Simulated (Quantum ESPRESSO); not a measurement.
# BaF2 (Frankdicksonite): electronic free energy of the static lattice less the lowest against volume, fitted and tested on a withheld row

System: BaF2 (Frankdicksonite), 1 Ba and 2 F in the cell, space group Fm-3m. From the study “BaF2 (Frankdicksonite): zone-centre phonons”.

Method: DFT LDA, scalar-relativistic, plane waves, PseudoDojo norm-conserving pseudopotentials (Quantum ESPRESSO 7.5). Settings shared by all rows: cutoff 92 Ry, 8×8×8 k-mesh, fixed occupations, SCF threshold 1.00e-12 Ry. Spin-orbit coupling is left out, which can matter for the heavy elements here.

Each row is one run; the cell is scaled evenly and the fractional positions agree within 0.0002.

Computed values, one withheld (times on 4 MPI ranks of Arm Neoverse N1, shared host):

```csv
volume (Å³/atom),electronic free energy of the static lattice less the lowest (meV/atom),time
17.433,16.73,27 s
17.989,?,27 s
18.545,0.00,28 s
19.102,3.51,30 s
19.658,13.27,41 s
```

Fit the rows given and predict the electronic free energy of the static lattice less the lowest at volume = 17.989 Å³/atom.

**Law.** Energy against volume follows the Birch–Murnaghan form, which is a polynomial in the Eulerian strain: second order (which fixes B′ at 4), a parabola in t = (V/18.545)^(−2/3) − 1. In symbols, E = c0 + c1 t + c2 t², with electronic free energy of the static lattice less the lowest in meV/atom.

**Fit.** Least squares on 4 rows gives c0 = 0.035038, c1 = 5.9512 and c2 = 9281.69.

```csv
volume (Å³/atom),t,computed,fit,computed − fit
17.433,0.042085,16.73,16.725,0.005
18.545,0,0.00,0.035,-0.035
19.102,-0.019535,3.51,3.461,0.049
19.658,-0.038111,13.27,13.289,-0.019
```

The slope vanishes at t = -3.21e-4, so the minimum lies at V = 18.545 × (1 + t)^(−3/2) = 18.55 Å³/atom. There B = V d²E/dV² = (4/9)(1 + t)² (d²E/dt²) / V = 71.2 GPa.

**Prediction.** At volume = 17.989 Å³/atom, t = 0.0205, so the law predicts 4.058 meV/atom. The computed value is 3.93 meV/atom, 0.128 below the prediction. The row lies between fitted rows, so this is an interpolation.

[Host names and launcher messages were left out of these logs when they were recorded.]

[Logs are printed without paths, hosts, clocks, repeated set-up lines and the standing remarks that a program may print on its own settings, such as how far it seeks lower states.]

[Hosts, paths, dates, database ids (printed as entryN), source tags and the programs' standing remarks are cut or masked in the printed files.]
